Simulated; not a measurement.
## C (Fd-3m, 2 atoms in the cell): optical mode 1 T2g, singlet against strain, fitted and tested on a withheld row

System: C (Fd-3m, 2 atoms in the cell), 2 C in the cell. From the study “C (Fd-3m, 2 atoms in the cell) under uniaxial strain along [001]”.

Method: DFT PBE, scalar-relativistic, plane waves, PAW; PAW set soft_1. Settings shared by all rows: cutoff 420 eV, 12×12×12 k-mesh. These are harmonic frequencies at zero temperature: anharmonic shifts, linewidths and thermal expansion are left out. Only the zone centre was solved, so an instability at another wavevector cannot show here.

Optical modes are counted from below at rest and tracked from member to member by their patterns, and modes that stay within 0.3 cm⁻¹ of each other stand once; labels, where given, are those at rest; the edges not held and the atoms are relaxed in each cell.

Computed values, one withheld:

```
strain (%)  optical mode 1 T2g, singlet (cm⁻¹)
        -4                              1344.7
        -3                              1331.9
        -2                                   ?
        -1                              1304.1
         0                              1289.1
         1                              1273.4
         2                              1257.0
         3                              1239.9
         4                              1222.2
```

**Question.** Choose a law, fit it, and give the withheld optical mode 1 T2g, singlet (strain = -2 %).

**Law.** A mode that keeps its pattern shifts smoothly with strain, linearly at first; a cubic holds the slope and its change. In symbols, ω = c0 + c1 x + c2 x² + c3 x³, x in %, with optical mode 1 T2g, singlet in cm⁻¹.

**Fit.** Least squares on 8 rows gives c0 = 1289.1, c1 = -15.356, c2 = -0.35357 and c3 = 0.0026647.

```
strain (%)  computed      fit  computed − fit
        -4    1344.7  1344.70            0.00
        -3    1331.9  1331.91           -0.01
        -1    1304.1  1304.10            0.00
         0    1289.1  1289.10            0.00
         1    1273.4  1273.39            0.01
         2    1257.0  1257.00            0.00
         3    1239.9  1239.92           -0.02
         4    1222.2  1222.19            0.01
```

At zero strain the mode shifts by -15.4 cm⁻¹, or -1.19 %, for each percent of strain.

**Prediction.** At strain = -2 % the law predicts 1318.38 cm⁻¹. The computed value is 1318.4 cm⁻¹, within one unit of its last digit of the prediction. The row lies between fitted rows, so this is an interpolation. The miss is of the size of the rounding of the printed values.

Measured cost of this study's runs, whether or not they are used above (PBE, C, 2 atoms, k-mesh 12×12×12, cutoff 420 eV), all on 4 threads of Intel Xeon at 2.50GHz (Skylake/Cascade Lake), shared host:

| run | runs | wall time |
| --- | --- | --- |
| cell relaxation | 10 | 2.1 to 7.4 s each |
| DFPT phonons | 9 | 14 to 43 s each |

[Logs are printed without paths, hosts, clocks, repeated set-up lines and the standing remarks that a program may print on its own settings, such as how far it seeks lower states.]

[Hosts, paths, dates, database ids (printed as entryN), source tags and the programs' standing remarks are cut or masked in the printed files.]
